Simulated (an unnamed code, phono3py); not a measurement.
**Scattering channels in BaO (Fm-3m), one at a time**

Wanted: the sensitivity of κ of BaO to the choices of the transport step.

Experimental results on record:
- thermal conductivity 2.3 W/m/K near room temperature (given in “Combining the AFLOW GIBBS and Elastic Libraries to efficiently and robustly screen thermo-mechanical properties of solids”, 2017, arXiv:1611.05714)
- thermal conductivity 2.3 W/m/K near room temperature (given in “Predicting the lattice thermal conductivity of solids by solving the Boltzmann transport equation: AFLOW - AAPL an automated, accurate and efficient framework”, 2017, arXiv:1611.05481)

Main program and level: phono3py 4.10.0; DFT LDA, scalar-relativistic, plane waves, PAW; phono3py on the unnamed code's force constants.

The database entry behind the starting cell differs from later determinations by our own check (about 0.7 % short), so it need not match the best structure at ambient conditions.

## (1) Starting point

It takes space group Fm-3m (No. 225, cubic). The conventional cell has a = 5.434 Å, b = 5.434 Å, c = 5.434 Å, α = 90.00°, β = 90.00°, γ = 90.00°. Nearest to Ba lie 6 O at 2.72 Å. Nearest to O lie 6 Ba at 2.72 Å. Farther neighbours and most contacts between anions are not listed.

## (2) Relaxation-time solution

The base run: each mode relaxes on its own with natural isotopes, and rates are split into normal and umklapp parts.

Contents of phono3py.yaml:

```yaml
phono3py:
  version: "4.10.0"
  frequency_unit_conversion_factor: 15.633302
  symmetry_tolerance: 1.00000e-05

physical_unit:
  atomic_mass: "AMU"
  length: "angstrom"

space_group:
  type: "Fm-3m"
  number: 225
  Hall_symbol: "-F 4 2 3"

primitive_matrix:
- [  1.000000000000000,  0.000000000000000,  0.000000000000000 ]
- [  0.000000000000000,  1.000000000000000,  0.000000000000000 ]
- [  0.000000000000000,  0.000000000000000,  1.000000000000000 ]

supercell_matrix:
- [   3,   0,   0 ]
- [   0,   3,   0 ]
- [   0,   0,   3 ]

# [primitive_cell block left out]
unit_cell:
  lattice:
  - [     0.000000000000000,     2.717009006600000,     2.717009006600000 ] # a
  - [     2.717009006600000,     0.000000000000000,     2.717009006600000 ] # b
  - [     2.717009006600000,     2.717009006600000,     0.000000000000000 ] # c
  points:
  - symbol: Ba # 1
    coordinates: [  0.000000000000000,  0.000000000000000,  0.000000000000000 ]
    mass: 137.327000
    reduced_to: 1
  - symbol: O # 2
    coordinates: [  0.500000000000000,  0.500000000000000,  0.500000000000000 ]
    mass: 15.999000
    reduced_to: 2

# [supercell block left out]
phonon_supercell_matrix:
- [   6,   0,   0 ]
- [   0,   6,   0 ]
- [   0,   0,   6 ]

# [phonon_primitive_cell block left out]
# [phonon_supercell block left out]
nac:
  born_effective_charge:
  - # 1 (Ba)
    - [  2.798532131320250,  0.000000000000000,  0.000000000000000 ]
    - [  0.000000000000000,  2.798532131320250,  0.000000000000000 ]
    - [  0.000000000000000,  0.000000000000000,  2.798532131320250 ]
  - # 2 (O)
    - [ -2.798532131320250,  0.000000000000000,  0.000000000000000 ]
    - [  0.000000000000000, -2.798532131320250,  0.000000000000000 ]
    - [  0.000000000000000,  0.000000000000000, -2.798532131320250 ]
  dielectric_constant:
    - [  4.270686854825586,  0.000000000000000,  0.000000000000000 ]
    - [  0.000000000000000,  4.270686854825586,  0.000000000000000 ]
    - [  0.000000000000000,  0.000000000000000,  4.270686854825586 ]
  unit_conversion_factor: 14.399645
```

The run is started by

```bash
phono3py phono3py.yaml --mesh 19 19 19 --br --isotope --nu --ts 100 150 200 300 400 500 600 800
```

What it wrote:

```text
Rust backend (phonors) using rayon (16 threads).
Running in phono3py.load mode.
Spglib version 2.8.0
----------------------------- General settings -----------------------------
Run mode: conductivity-RTA
HDF5 data compression filter: gzip
Crystal structure was read from "phono3py.yaml".
Supercell (dim): [3 3 3]
Phonon supercell (dim-fc2): [6 6 6]
Primitive matrix:
  [1. 0. 0.]
  [0. 1. 0.]
  [0. 0. 1.]
Spacegroup: Fm-3m (225)
Use -v option to watch primitive cell, unit cell, and supercell structures.
NAC parameters were read from "phono3py.yaml".
fc3 was read from "fc3.hdf5".
fc2 was read from "fc2.hdf5".
----------------------------- Force constants ------------------------------
Max drift of fc3: -0.00000000 (yyy) -0.00000000 (yyy) -0.00000000 (yyy)
Max drift of fc2: -0.00000000 (zz) -0.00000000 (zz)
--------------------------- Calculation settings ---------------------------
Non-analytical term correction (NAC): True
NAC unit conversion factor:  14.39964
BZ integration: Tetrahedron-method
Temperature:  100.0  150.0  200.0  300.0  400.0 ... 800.0
Cutoff frequency: 0.01
Mesh sampling: [ 19 19 19 ]
Generating grid system ... [ 19 19 19 ]
fc3-r2q-transformation over three atoms: True
--------------------------- Phonon calculations ----------------------------
Use NAC by Gonze et al. (no real space sum in current implementation)
  PRB 50, 13035(R) (1994), PRB 55, 10355 (1997)
  G-cutoff distance: 1.21, Number of G-points: 307, Lambda: 0.26
Running harmonic phonon calculations...
-------------------- Lattice thermal conductivity (RTA) --------------------
Running heat capacity calculations...
Running velocity calculations...
Running isotope scattering calculations with tetrahedron method...
======================= Grid point 0 (1/220) =======================
q-point: ( 0.00  0.00  0.00)
Boundary mean free path (millimeter): 1000.000
Mass variance parameters: 6.24e-05 3.36e-05
Number of triplets: 220
Frequency     group velocity (x, y, z)     |gv|
  -0.000   (   0.000    0.000    0.000)    0.000
  -0.000   (   0.000    0.000    0.000)    0.000
  -0.000   (   0.000    0.000    0.000)    0.000
   2.552   (   0.000    0.000    0.000)    0.000
   2.552   (   0.000    0.000    0.000)    0.000
   2.552   (   0.000    0.000    0.000)    0.000
======================= Grid point 1 (2/220) =======================
q-point: ( 0.05  0.00  0.00)
Boundary mean free path (millimeter): 1000.000
Mass variance parameters: 6.24e-05 3.36e-05
Number of triplets: 670
Frequency     group velocity (x, y, z)     |gv|
   0.424   ( -13.527   13.527   13.527)   23.429
   0.424   ( -13.527   13.527   13.527)   23.429
   0.769   ( -26.196   26.196   26.196)   45.372
   2.738   ( -12.508   12.508   12.508)   21.664
   2.738   ( -12.508   12.508   12.508)   21.664
  12.131   (   1.108   -1.108   -1.108)    1.919
[217 grid points left out]
======================= Grid point 1647 (220/220) =======================
q-point: (-0.26  0.47  0.21)
Boundary mean free path (millimeter): 1000.000
Mass variance parameters: 6.24e-05 3.36e-05
Number of triplets: 1810
Frequency     group velocity (x, y, z)     |gv|
   2.884   (  10.856    2.512    0.000)   11.143
   3.448   ( -10.128   12.445    0.000)   16.045
   3.515   (   1.726  -12.821   -0.000)   12.936
   4.697   ( -15.726   10.409   -0.000)   18.859
   4.714   (  -2.135   -6.668   -0.000)    7.002
   7.955   ( -11.872    7.667   -0.000)   14.132
=================== End of collection of collisions ===================
----------- Thermal conductivity (W/m-k) with tetrahedron method -----------
#  T(K)        xx         yy         zz         yz         xz         xy
  100.0       8.760      8.760      8.760      0.000     -0.000     -0.000
  150.0       5.816      5.816      5.816      0.000     -0.000     -0.000
  200.0       4.460      4.460      4.460      0.000     -0.000     -0.000
  300.0       3.064      3.064      3.064      0.000     -0.000     -0.000
  400.0       2.332      2.332      2.332      0.000     -0.000     -0.000
  500.0       1.880      1.880      1.880      0.000     -0.000     -0.000
  600.0       1.573      1.573      1.573      0.000     -0.000     -0.000
  800.0       1.185      1.185      1.185      0.000     -0.000     -0.000

Thermal conductivity related properties were written into
"kappa-m191919.hdf5".
Summary of calculation was written in "phono3py.yaml".
```

The job ended after 27 s (16 threads of Arm Neoverse N1, shared host; peak memory 0.28 GiB; 5.1 min of CPU time).

This step gave:

| Quantity | Value |
| --- | --- |
| κ at 300 K | 3.064 W/m/K |
| κ xx, yy, zz at 300 K | 3.064, 3.064, 3.064 W/m/K |
| normal share of three-phonon scattering at 300 K | 0.545 |

W/m/K. Kappa, by row:

```csv
T (K),xx,yy,zz,yz,xz,xy
100,8.76,8.76,8.76,0,0,0
150,5.816,5.816,5.816,0,0,0
200,4.46,4.46,4.46,0,0,0
300,3.064,3.064,3.064,0,0,0
400,2.332,2.332,2.332,0,0,0
500,1.88,1.88,1.88,0,0,0
600,1.573,1.573,1.573,0,0,0
800,1.185,1.185,1.185,0,0,0
```

The lattice thermal conductivity, xx by temperature:

```
temperature (K)  lattice thermal conductivity, xx (W/m/K)
            100                                      8.76
            150                                      5.82
            200                                      4.46
            300                                      3.06
            400                                      2.33
            500                                      1.88
            600                                      1.57
            800                                      1.19
```

The mean scattering rate at 300 K by frequency:

```
frequency (THz)  normal (1/ps)  umklapp (1/ps)
           0.25         0.0765         0.00207
           0.76           0.25          0.0253
           1.26          0.575           0.163
           1.77          0.561           0.397
           2.28          0.328            0.34
           2.78          0.376           0.262
           3.29           1.21           0.441
           3.79           1.75            1.25
           4.30           2.22            1.48
           4.81            1.8            1.11
           5.31           3.17            1.35
           5.82           5.39             3.8
           6.32              6             6.3
           6.83           4.51            6.87
           7.34            4.2            7.42
           7.84           3.45            5.98
           8.35           2.38            4.11
           8.85           2.02            3.02
           9.36            1.8            2.61
           9.87           1.63               2
          10.37           1.21             1.3
          10.88          0.854           0.826
          11.38          0.758           0.503
          11.89           1.34           0.366
```

The base value at 300 K is 3.06 W/(m K).

The lattice thermal conductivity, xx is 3.06 W/m/K at 300 K, going as T^-1.0 above 200 K.

## (3) Two programs, one set of constants

This step: DFT LDA, scalar-relativistic, plane waves, PAW (unnamed code).

The unnamed code's figure includes its coherence part. Comparison, by row:

```
T (K)  unnamed RTA (W/m/K)  phono3py RTA (W/m/K)  difference (%)
  100               8.834                  8.76           -0.84
  150                5.93                 5.816           -1.92
  200               4.602                  4.46           -3.09
  300               3.251                 3.064           -5.75
  400               2.553                 2.332           -8.66
  500                2.13                  1.88          -11.74
  600               1.847                 1.573          -14.83
  800               1.498                 1.185          -20.89
```

## (4) Without isotopes, third order supercell 3×3×3, supercell 6×6×6

Leaving out the isotope term shows how much the natural mass disorder scatters.

This step: DFT LDA, scalar-relativistic, plane waves, PAW; phono3py on the unnamed code's force constants (phono3py 4.10.0).

phono3py.yaml is that of step 2.

The run is started by

```bash
phono3py phono3py.yaml --mesh 19 19 19 --br --ts 100 150 200 300 400 500 600 800
```

What it wrote:

```text
[banner, memory and clock lines left out]
Rust backend (phonors) using rayon (16 threads).
Running in phono3py.load mode.
Spglib version 2.8.0
----------------------------- General settings -----------------------------
Run mode: conductivity-RTA
HDF5 data compression filter: gzip
Crystal structure was read from "phono3py.yaml".
Supercell (dim): [3 3 3]
Phonon supercell (dim-fc2): [6 6 6]
Primitive matrix:
  [1. 0. 0.]
  [0. 1. 0.]
  [0. 0. 1.]
Spacegroup: Fm-3m (225)
Use -v option to watch primitive cell, unit cell, and supercell structures.
NAC parameters were read from "phono3py.yaml".
fc3 was read from "fc3.hdf5".
fc2 was read from "fc2.hdf5".
----------------------------- Force constants ------------------------------
Max drift of fc3: -0.00000000 (yyy) -0.00000000 (yyy) -0.00000000 (yyy)
Max drift of fc2: -0.00000000 (zz) -0.00000000 (zz)
--------------------------- Calculation settings ---------------------------
Non-analytical term correction (NAC): True
NAC unit conversion factor:  14.39964
BZ integration: Tetrahedron-method
Temperature:  100.0  150.0  200.0  300.0  400.0 ... 800.0
Cutoff frequency: 0.01
Mesh sampling: [ 19 19 19 ]
Generating grid system ... [ 19 19 19 ]
fc3-r2q-transformation over three atoms: True
--------------------------- Phonon calculations ----------------------------
  PRB 50, 13035(R) (1994), PRB 55, 10355 (1997)
  G-cutoff distance: 1.21, Number of G-points: 307, Lambda: 0.26
Running harmonic phonon calculations...
-------------------- Lattice thermal conductivity (RTA) --------------------
Running heat capacity calculations...
Running velocity calculations...
======================= Grid point 0 (1/220) =======================
q-point: ( 0.00  0.00  0.00)
Boundary mean free path (millimeter): 1000.000
Number of triplets: 220
Frequency     group velocity (x, y, z)     |gv|
  -0.000   (   0.000    0.000    0.000)    0.000
  -0.000   (   0.000    0.000    0.000)    0.000
  -0.000   (   0.000    0.000    0.000)    0.000
   2.552   (   0.000    0.000    0.000)    0.000
   2.552   (   0.000    0.000    0.000)    0.000
   2.552   (   0.000    0.000    0.000)    0.000
======================= Grid point 1 (2/220) =======================
q-point: ( 0.05  0.00  0.00)
Boundary mean free path (millimeter): 1000.000
Number of triplets: 670
Frequency     group velocity (x, y, z)     |gv|
   0.424   ( -13.527   13.527   13.527)   23.429
   0.424   ( -13.527   13.527   13.527)   23.429
   0.769   ( -26.196   26.196   26.196)   45.372
   2.738   ( -12.508   12.508   12.508)   21.664
   2.738   ( -12.508   12.508   12.508)   21.664
  12.131   (   1.108   -1.108   -1.108)    1.919
[217 grid points left out]
======================= Grid point 1647 (220/220) =======================
q-point: (-0.26  0.47  0.21)
Boundary mean free path (millimeter): 1000.000
Number of triplets: 1810
Frequency     group velocity (x, y, z)     |gv|
   2.884   (  10.856    2.512    0.000)   11.143
   3.448   ( -10.128   12.445    0.000)   16.045
   3.515   (   1.726  -12.821   -0.000)   12.936
   4.697   ( -15.726   10.409   -0.000)   18.859
   4.714   (  -2.135   -6.668   -0.000)    7.002
   7.955   ( -11.872    7.667   -0.000)   14.132
=================== End of collection of collisions ===================
----------- Thermal conductivity (W/m-k) with tetrahedron method -----------
#  T(K)        xx         yy         zz         yz         xz         xy
  100.0       8.824      8.824      8.824      0.000     -0.000     -0.000
  150.0       5.840      5.840      5.840      0.000     -0.000     -0.000
  200.0       4.473      4.473      4.473      0.000     -0.000     -0.000
  300.0       3.070      3.070      3.070      0.000     -0.000     -0.000
  400.0       2.335      2.335      2.335      0.000     -0.000     -0.000
  500.0       1.882      1.882      1.882      0.000     -0.000     -0.000
  600.0       1.575      1.575      1.575      0.000     -0.000     -0.000
  800.0       1.186      1.186      1.186      0.000     -0.000     -0.000

Thermal conductivity related properties were written into
"kappa-m191919.hdf5".
Summary of calculation was written in "phono3py.yaml".
```

It took 25 s on 16 threads; peak memory 0.28 GiB.

This step gave:

```yaml
kappa_at_300_k: 3.07 W/m/K
kappa_xx_yy_zz_at_300_k: 3.07, 3.07, 3.07 W/m/K
```

W/m/K. Kappa, by row:

| T (K) | xx | yy | zz | yz | xz | xy |
| --- | --- | --- | --- | --- | --- | --- |
| 100 | 8.824 | 8.824 | 8.824 | 0 | 0 | 0 |
| 150 | 5.84 | 5.84 | 5.84 | 0 | 0 | 0 |
| 200 | 4.473 | 4.473 | 4.473 | 0 | 0 | 0 |
| 300 | 3.07 | 3.07 | 3.07 | 0 | 0 | 0 |
| 400 | 2.335 | 2.335 | 2.335 | 0 | 0 | 0 |
| 500 | 1.882 | 1.882 | 1.882 | 0 | 0 | 0 |
| 600 | 1.575 | 1.575 | 1.575 | 0 | 0 | 0 |
| 800 | 1.186 | 1.186 | 1.186 | 0 | 0 | 0 |

Nothing changes, since the natural mass variance of these elements is zero or negligible.

## (5) Another q-mesh, third order supercell 3×3×3, supercell 6×6×6

The q-mesh of the transport sums changes, with the same scattering terms.

phono3py.yaml is that of step 4.

The run is started by

```bash
phono3py phono3py.yaml --mesh 5 5 5 --br --isotope --ts 100 300 600
```

What it wrote:

```text
[banner, memory and clock lines left out]
Rust backend (phonors) using rayon (16 threads).
Running in phono3py.load mode.
Spglib version 2.8.0
----------------------------- General settings -----------------------------
Run mode: conductivity-RTA
HDF5 data compression filter: gzip
Crystal structure was read from "phono3py.yaml".
Supercell (dim): [3 3 3]
Phonon supercell (dim-fc2): [6 6 6]
Primitive matrix:
  [1. 0. 0.]
  [0. 1. 0.]
  [0. 0. 1.]
Spacegroup: Fm-3m (225)
Use -v option to watch primitive cell, unit cell, and supercell structures.
NAC parameters were read from "phono3py.yaml".
fc3 was read from "fc3.hdf5".
fc2 was read from "fc2.hdf5".
----------------------------- Force constants ------------------------------
Max drift of fc3: -0.00000000 (yyy) -0.00000000 (yyy) -0.00000000 (yyy)
Max drift of fc2: -0.00000000 (zz) -0.00000000 (zz)
--------------------------- Calculation settings ---------------------------
Non-analytical term correction (NAC): True
NAC unit conversion factor:  14.39964
BZ integration: Tetrahedron-method
Temperature:  100.0  300.0  600.0
Cutoff frequency: 0.01
Mesh sampling: [ 5 5 5 ]
Generating grid system ... [ 5 5 5 ]
fc3-r2q-transformation over three atoms: True
--------------------------- Phonon calculations ----------------------------
  PRB 50, 13035(R) (1994), PRB 55, 10355 (1997)
  G-cutoff distance: 1.21, Number of G-points: 307, Lambda: 0.26
Running harmonic phonon calculations...
-------------------- Lattice thermal conductivity (RTA) --------------------
Running heat capacity calculations...
Running velocity calculations...
Running isotope scattering calculations with tetrahedron method...
======================= Grid point 0 (1/10) =======================
q-point: ( 0.00  0.00  0.00)
Boundary mean free path (millimeter): 1000.000
Mass variance parameters: 6.24e-05 3.36e-05
Number of triplets: 10
Frequency     group velocity (x, y, z)     |gv|
  -0.000   (   0.000    0.000    0.000)    0.000
  -0.000   (   0.000    0.000    0.000)    0.000
  -0.000   (   0.000    0.000    0.000)    0.000
   2.552   (   0.000    0.000    0.000)    0.000
   2.552   (   0.000    0.000    0.000)    0.000
   2.552   (   0.000    0.000    0.000)    0.000
======================= Grid point 1 (2/10) =======================
q-point: ( 0.20  0.00  0.00)
Boundary mean free path (millimeter): 1000.000
Mass variance parameters: 6.24e-05 3.36e-05
Number of triplets: 19
Frequency     group velocity (x, y, z)     |gv|
   1.219   (  -7.158    7.158    7.158)   12.398
   1.219   (  -7.158    7.158    7.158)   12.398
   2.748   ( -21.979   21.979   21.979)   38.069
   4.516   ( -24.281   24.281   24.281)   42.055
   4.516   ( -24.281   24.281   24.281)   42.055
  12.032   (   1.413   -1.413   -1.413)    2.447
[7 grid points left out]
======================= Grid point 40 (10/10) =======================
q-point: ( 0.60  0.40  0.20)
Boundary mean free path (millimeter): 1000.000
Mass variance parameters: 6.24e-05 3.36e-05
Number of triplets: 39
Frequency     group velocity (x, y, z)     |gv|
   2.555   (   0.000   -1.055   14.679)   14.717
   3.076   (  -0.000   15.125    6.194)   16.344
   3.903   (  -0.000   -3.088   -7.141)    7.780
   4.590   (  -0.000   13.844   -6.980)   15.504
   5.452   (   0.000    3.434  -24.190)   24.433
   8.519   (   0.000   20.480  -43.417)   48.005
=================== End of collection of collisions ===================
----------- Thermal conductivity (W/m-k) with tetrahedron method -----------
#  T(K)        xx         yy         zz         yz         xz         xy
  100.0       6.338      6.338      6.338      0.000     -0.000     -0.000
  300.0       2.400      2.400      2.400      0.000     -0.000     -0.000
  600.0       1.242      1.242      1.242      0.000     -0.000     -0.000

Thermal conductivity related properties were written into
"kappa-m555.hdf5".
Summary of calculation was written in "phono3py.yaml".
```

Wall time 5.5 s (16 threads); peak memory 0.28 GiB.

Numbers from this step:

| Quantity | Value |
| --- | --- |
| κ at 300 K | 2.4 W/m/K |
| κ xx, yy, zz at 300 K | 2.4, 2.4, 2.4 W/m/K |

W/m/K. Kappa, by row:

```csv
T (K),xx,yy,zz,yz,xz,xy
100,6.338,6.338,6.338,0,0,0
300,2.4,2.4,2.4,0,0,0
600,1.242,1.242,1.242,0,0,0
```

This mesh is too coarse for the transport sums: κ at 300 K comes out at 2.4 against 3.06 W/(m K) in the base run.

(Continued in part 2 of 5.)

[Logs are printed without paths, hosts, clocks, repeated set-up lines and the standing remarks that a program may print on its own settings, such as how far it seeks lower states.]

[Hosts, paths, dates, database ids (printed as entryN), source tags and the programs' standing remarks are cut or masked in the printed files.]

[A step with changed settings may run another functional than the one named; its input shows which.]
